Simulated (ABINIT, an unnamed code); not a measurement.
# A GW chain in ABINIT: TaNbAg2O6 (P4/mmm), part 3 of 3

How does a plane-wave GW calculation on TaNbAg2O6 (P4/mmm) run from the first input to the gap?

ABINIT 10.8.3; LDA and many-body steps on it, plane waves. Known limits of the many-body steps: not at the basis limit; d shell near the gap, gap tends to lie low; no spin-orbit coupling; coarse k mesh.

So far. Step 3 (Bands along the symmetry lines): The gap is 1.353 eV, as in the run before at this level. Step 4 (Empty states on the mesh, 2×2×1 mesh, 123 bands): On this mesh the gap is 1.353 eV.

## (5) Screening, 2×2×1 mesh, 113 bands, screening to 98 eV

The RPA dielectric matrix is built and inverted for each q.

This step: RPA screening on LDA, plane waves, norm-conserving pseudopotentials.

Contents of run.abi:

```
acell 3*1.0 Angstrom
rprim 
  4.008597000000 0.000000000000 0.000000000000
  0.000000000000 4.008597000000 0.000000000000
  0.000000000000 0.000000000000 8.022233000000
ntypat 4
znucl 73 41 47 8
natom 10
typat 1 2 3 3 4 4 4 4 4 4
xred 
  0.500000000000 0.500000000000 0.500000000000
  0.500000000000 0.500000000000 0.000000000000
  0.000000000000 0.000000000000 0.750000000000
  0.000000000000 0.000000000000 0.250000000000
  0.500000000000 0.000000000000 0.000000000000
  0.500000000000 0.000000000000 0.500000000000
  0.500000000000 0.500000000000 0.748523000000
  0.500000000000 0.500000000000 0.251477000000
  0.000000000000 0.500000000000 0.000000000000
  0.000000000000 0.500000000000 0.500000000000
pp_dirpath "pseudos"
pseudos "Ta.upf, Nb.upf, Ag.upf, O.upf"
ecut 39
ngkpt 2 2 1
nshiftk 1
shiftk 0 0 0
kptopt 1
chksymbreak 0
istwfk *1
occopt 1
irdwfk 1
optdriver 3
nband 113
ecuteps 3.6
inclvkb 2
awtr 1
symchi 1
indata_prefix "in"
outdata_prefix "out"
tmpdata_prefix "tmp"
```

Launch:

```sh
$ OMP_NUM_THREADS=1 mpirun -n 4 abinit run.abi > log
```

Numbers of over 12 decimals in the logs are rounded to 6 here.

The program printed:

```text
.Version 10.8.3 of ABINIT. v10.8.2 released Aug 2026.

 Symmetries : space group P4/m m m (#123); Bravais tP (primitive tetrag.)
[... echo of the input left out ...]
== DATASET  1 ==================================================================
-   mpi_nproc: 4, omp_nthreads: 1 (-1 if OMP is not activated)

--- !DatasetInfo
iteration_state: {dtset: 1, }
dimensions: {natom: 10, nkpt: 3, mband: 113, nsppol: 1, nspinor: 1, nspden: 1, mpw: 10142, }
cutoff_energies: {ecut:  39.0, pawecutdg:  -1.0, }
electrons: {nelect:   1.00000000E+02, charge:   0.00000000E+00, occopt:   1.00000000E+00, tsmear:   1.00000000E-02, }

 SCREENING: Calculation of the susceptibility and dielectric matrices

 Based on a program developped by R.W. Godby, V. Olevano, G. Onida, and L. Reining.
 Incorporated in ABINIT by V. Olevano, G.-M. Rignanese, and M. Torrent.
.Using double precision arithmetic ; gwpc =  8

[... cell and pseudopotentials left out ...]
--------------------------------------------------------------------------------

 ==== K-mesh for the wavefunctions ====
 Number of points in the irreducible wedge :     3
[... list of points left out ...]
 Together with 16 symmetry operations and time-reversal symmetry
 yields     4 points in the full Brillouin Zone.

 ==== Q-mesh for the screening function ====
 Number of points in the irreducible wedge :     3
[... list of points left out ...]
 Together with 16 symmetry operations and time-reversal symmetry
 yields     4 points in the full Brillouin Zone.

 setmesh: FFT mesh size selected  =    27x   27x   60
          total number of points  =        43740

 vcoul_init : cutoff-mode = AUXILIARY_FUNCTION
 q-points for optical limit:   1
     1)      0.000010    0.000020    0.000030

- screening: taking advantage of time-reversal symmetry
- Maximum band index for partially occupied states nbvw = 50
- Remaining bands to be divided among processors   nbcw = 63
- Number of bands treated by each node ~15

 Number of electrons calculated from density =  100.0000; Expected =  100.0000
 average of density, n =  0.114954
 r_s =    1.2758
 omega_plasma =   32.7052 [eV]

 calculating chi0 at frequencies [eV] :
  1    0.000000E+00    0.000000E+00
  2    0.000000E+00    3.270523E+01

--------------------------------------------------------------------------------
  q-point number  1        q = ( 0.000000, 0.000000, 0.000000) [r.l.u.]
--------------------------------------------------------------------------------
[... chi0 elements left out ...]
 For q-point:  0.000010 0.000020 0.000030
  dielectric constant =  14.7848
  dielectric constant without local fields =  15.4283

  Average fulfillment of the sum rule on Im[epsilon] for q-point    1 :     34.78  [%]
[... wings left out ...]
  q-point number  2        q = ( 0.500000, 0.000000, 0.000000) [r.l.u.]
--------------------------------------------------------------------------------
[... chi0 elements left out ...]
  Average fulfillment of the sum rule on Im[epsilon] for q-point    2 :     37.22  [%]

 [... 1 further q-points ...]
```

This step gave:

| Property | Result |
| --- | --- |
| ε∞ with local fields, on this mesh, along the program's q direction | 14.78 |
| the same without local fields | 15.43 |
| plasma frequency | 32.71 eV |
| plane waves in the screening matrix | 297 |

Local fields lower ε∞ by 4 %. On a Γ-centred mesh this coarse the value itself is usually too large, while a short band sum pulls it down.

## (6) Self-energy, 2×2×1 mesh, 113 bands, screening to 98 eV

The self-energy is evaluated for the states that the input lists, and the levels follow from it, in one-shot runs by the linearised quasiparticle equation.

This step: G0W0 on LDA, plane waves, norm-conserving pseudopotentials.

run.abi, as its differences from that of step 5:

```diff
@@ -31,8 +31,17 @@
 irdwfk 1
-optdriver 3
+optdriver 4
 nband 113
+gwcalctyp 0
+ecutsigx 39
+symsigma 1
+nkptgw 2
+kptgw 
+  0.5000000000 0.0000000000 0.0000000000
+  0.0000000000 0.0000000000 0.0000000000
+bdgw 
+  49 52
+  49 52
 ecuteps 3.6
-inclvkb 2
-awtr 1
-symchi 1
+irdscr 1
+ppmodel 1
 indata_prefix "in"
```

The program printed:

```text
.Version 10.8.3 of ABINIT. v10.8.2 released Aug 2026.

 Symmetries : space group P4/m m m (#123); Bravais tP (primitive tetrag.)
[... echo of the input left out ...]
== DATASET  1 ==================================================================
-   mpi_nproc: 4, omp_nthreads: 1 (-1 if OMP is not activated)

--- !DatasetInfo
iteration_state: {dtset: 1, }
dimensions: {natom: 10, nkpt: 3, mband: 113, nsppol: 1, nspinor: 1, nspden: 1, mpw: 10142, }
cutoff_energies: {ecut:  39.0, pawecutdg:  -1.0, }
electrons: {nelect:   1.00000000E+02, charge:   0.00000000E+00, occopt:   1.00000000E+00, tsmear:   1.00000000E-02, }

 SIGMA: Calculation of the GW corrections

 Based on a program developped by R.W. Godby, V. Olevano, G. Onida, and L. Reining.
 Incorporated in ABINIT by V. Olevano, G.-M. Rignanese, and M. Torrent.
.Using double precision arithmetic ; gwpc =  8

[... cell and pseudopotentials left out ...]
--------------------------------------------------------------------------------

 ==== K-mesh for the wavefunctions ====
 Number of points in the irreducible wedge :     3
[... list of points left out ...]
 Together with 16 symmetry operations and time-reversal symmetry
 yields     4 points in the full Brillouin Zone.

 ==== Q-mesh for screening function ====
 Number of points in the irreducible wedge :     3
[... list of points left out ...]
 Together with 16 symmetry operations and time-reversal symmetry
 yields     4 points in the full Brillouin Zone.

 vcoul_init : cutoff-mode = AUXILIARY_FUNCTION
 q-points for optical limit:   1
     1)      0.000010    0.000020    0.000030
 setmesh: FFT mesh size selected  =    45x   45x   90
          total number of points  =       182250

 Number of electrons calculated from density =  100.0000; Expected =  100.0000
 average of density, n =  0.114954
 r_s =    1.2758
 omega_plasma =   32.7052 [eV]

 === KS Band Gaps ===
  >>>> For spin  1
   Minimum direct gap =   1.5427 [eV], located at k-point      :   0.0000  0.0000  0.0000
   Fundamental gap    =   1.3530 [eV], Top of valence bands at :   0.5000  0.0000  0.0000
                                       Bottom of conduction at :   0.0000  0.0000  0.0000
 SIGMA fundamental parameters:
 PLASMON POLE MODEL  1
 number of plane-waves for SigmaX                10119
 number of plane-waves for SigmaC and W            297
 number of plane-waves for wavefunctions         10119
 number of bands                                   113
 number of independent spin polarizations            1
 number of spinorial components                      1
 number of k-points in IBZ                           3
 number of q-points in IBZ                           3
 number of symmetry operations                      16
 number of k-points in BZ                            4
 number of q-points in BZ                            4
 number of frequencies for dSigma/dE                 9
 frequency step for dSigma/dE [eV]                0.25
 number of omega for Sigma on real axis              0
 max omega for Sigma on real axis  [eV]           0.00
 zcut for avoiding poles [eV]                     0.10

 EPSILON^-1 parameters (SCR file):
 dimension of the eps^-1 matrix on file            297
 dimension of the eps^-1 matrix used               297
 number of plane-waves for wavefunctions         10119
 number of bands                                   113
 number of q-points in IBZ                           3
 number of frequencies                               2
 number of real frequencies                          1
 number of imag frequencies                          1

 matrix elements of self-energy operator (all in [eV])

 Perturbative Calculation

--- !SelfEnergy_ee
iteration_state: {dtset: 1, }
kpoint     : [   0.500,    0.000,    0.000, ]
spin       : 1
KS_gap     :    1.566
QP_gap     :    2.926
Delta_QP_KS:    1.361
data: !SigmaeeData |
     Band     E0 <VxcDFT>   SigX SigC(E0)      Z dSigC/dE  Sig(E)    E-E0       E
       49   5.648 -22.907 -28.750   5.824   0.774  -0.291 -22.921  -0.015   5.633
       50   5.832 -21.305 -26.516   5.625   0.763  -0.311 -20.990   0.316   6.148
       51   7.398 -15.771  -9.536  -4.162   0.809  -0.236 -14.094   1.677   9.075
       52   9.630 -18.672 -12.544  -3.895   0.778  -0.285 -16.935   1.737  11.367

--- !SelfEnergy_ee
iteration_state: {dtset: 1, }
kpoint     : [   0.000,    0.000,    0.000, ]
spin       : 1
KS_gap     :    1.543
QP_gap     :    3.156
Delta_QP_KS:    1.613
data: !SigmaeeData |
     Band     E0 <VxcDFT>   SigX SigC(E0)      Z dSigC/dE  Sig(E)    E-E0       E
       49   5.643 -22.907 -28.755   5.820   0.775  -0.291 -22.929  -0.021   5.621
       50   5.643 -22.907 -28.755   5.820   0.775  -0.291 -22.929  -0.021   5.621
       51   7.185 -16.383 -10.292  -4.112   0.805  -0.243 -14.790   1.592   8.778
       52   7.337 -12.228  -6.863  -3.900   0.825  -0.212 -11.019   1.209   8.546

== END DATASET(S) ==============================================================
================================================================================

 -outvars: echo values of variables after computation  --------
           etotal      0.0000000000E+00
            nband         113
             nkpt           3
          spgroup         123
 [... the other variables as echoed above ...]

 Calculation completed.
```

This step gave:

* G0W0 gap on the points computed: 2.398 eV
* starting gap on the mesh: 1.353 eV
* k of the valence top: 0.5, 0, 0
* k of the conduction bottom: 0, 0, 0
* Z at the valence top: 0.763
* Z at the conduction bottom: 0.825
* least direct G0W0 gap on the computed points: 2.925 eV

The gap on the mesh goes from 1.35 eV to 2.40 eV, a correction of +1.05 eV.

Limits: finite bands, cutoff and mesh; d shell near the gap, gap tends to lie low; no spin-orbit coupling; coarse k mesh. v1 is the top filled band, c1 the lowest empty one. The levels before and after the correction (eV, zero at the valence-band top of each column):

|  | conduction bottom | valence top |
| --- | --- | --- |
| Kohn-Sham | 1.35 | 0.00 |
| G0W0 | 2.40 | 0.00 |

|  | level | energy (eV) |
| --- | --- | --- |
| Kohn-Sham | (0.5 0 0) v2 | -0.184 |
| Kohn-Sham | (0.5 0 0) v1 | 0.000 |
| Kohn-Sham | (0.5 0 0) c1 | 1.566 |
| Kohn-Sham | (0.5 0 0) c2 | 3.798 |
| Kohn-Sham | Γ v2-v1 | -0.190 |
| Kohn-Sham | Γ c1 | 1.353 |
| Kohn-Sham | Γ c2 | 1.505 |
| G0W0 | (0.5 0 0) v2 | -0.515 |
| G0W0 | (0.5 0 0) v1 | 0.000 |
| G0W0 | (0.5 0 0) c1 | 2.927 |
| G0W0 | (0.5 0 0) c2 | 5.219 |
| G0W0 | Γ v2-v1 | -0.527 |
| G0W0 | Γ c1 | 2.630 |
| G0W0 | Γ c2 | 2.398 |

## (8) Summary of results

```json
{
 "LDA gap": "1.35 eV, indirect",
 "G0W0 gap on the mesh": "2.40 eV",
 "GW settings": "2×2×1 mesh, 113 bands, screening to 98 eV, Godby-Needs plasmon pole",
 "known limits": "not at the basis limit; d shell near the gap, gap tends to lie low; no spin-orbit coupling; coarse k mesh"
}
```

G0W0 moves the gap on the mesh from 1.35 eV to 2.40 eV (+1.05 eV), with Z of 0.76 and 0.82 at the edges. Local fields lower the RPA ε∞ on this mesh from 15.43 to 14.78; a Γ-centred mesh this coarse tends to raise both, most where the direct gap is narrow, while a short band sum lowers them. Only 2 of the mesh's irreducible points were corrected, so a valley elsewhere could overtake. Bands and cutoff are finite, so the gap is not at the basis limit. The miss can reach some tenths of an eV and take either sign; the mesh is an error of its own. In the G0W0 run levels were corrected at 2 k points alone, so a gap called «on the mesh» is the least over those, and an edge elsewhere would be missed. The 2×2×1 mesh is coarse for this cell, which bears on the long-range parts of exchange and screening. A d shell, filled or nearly so, lies near the gap. One-shot GW converges very slowly in bands there, not always from below, and on a semilocal start the gap tends to come out low; starts rich in exact exchange can overshoot instead. The many-body steps are scalar-relativistic: spin-orbit coupling is not in them.

[Paths, hosts, dates, memory and timing lines, banners, echoed tables and standing remarks are left out of the program output.]

[Logs are printed without paths, hosts, clocks, repeated set-up lines and the standing remarks that a program may print on its own settings, such as how far it seeks lower states.]

[Runs of the session that timed out or met a known fault of the program may be left out.]

[Hosts, paths, dates, database ids (printed as entryN), source tags and the programs' standing remarks are cut or masked in the printed files.]

[G0W0 gaps are taken among the corrected bands and points alone; a level outside them can change the order at an edge.]

[Where the unnamed code stands beside ABINIT at settings called matched, ABINIT's density can come from a denser mesh and the files from another edition; pairs whose starting gaps differed by over 0.03 eV were left out, so agreement reads better than it is.]
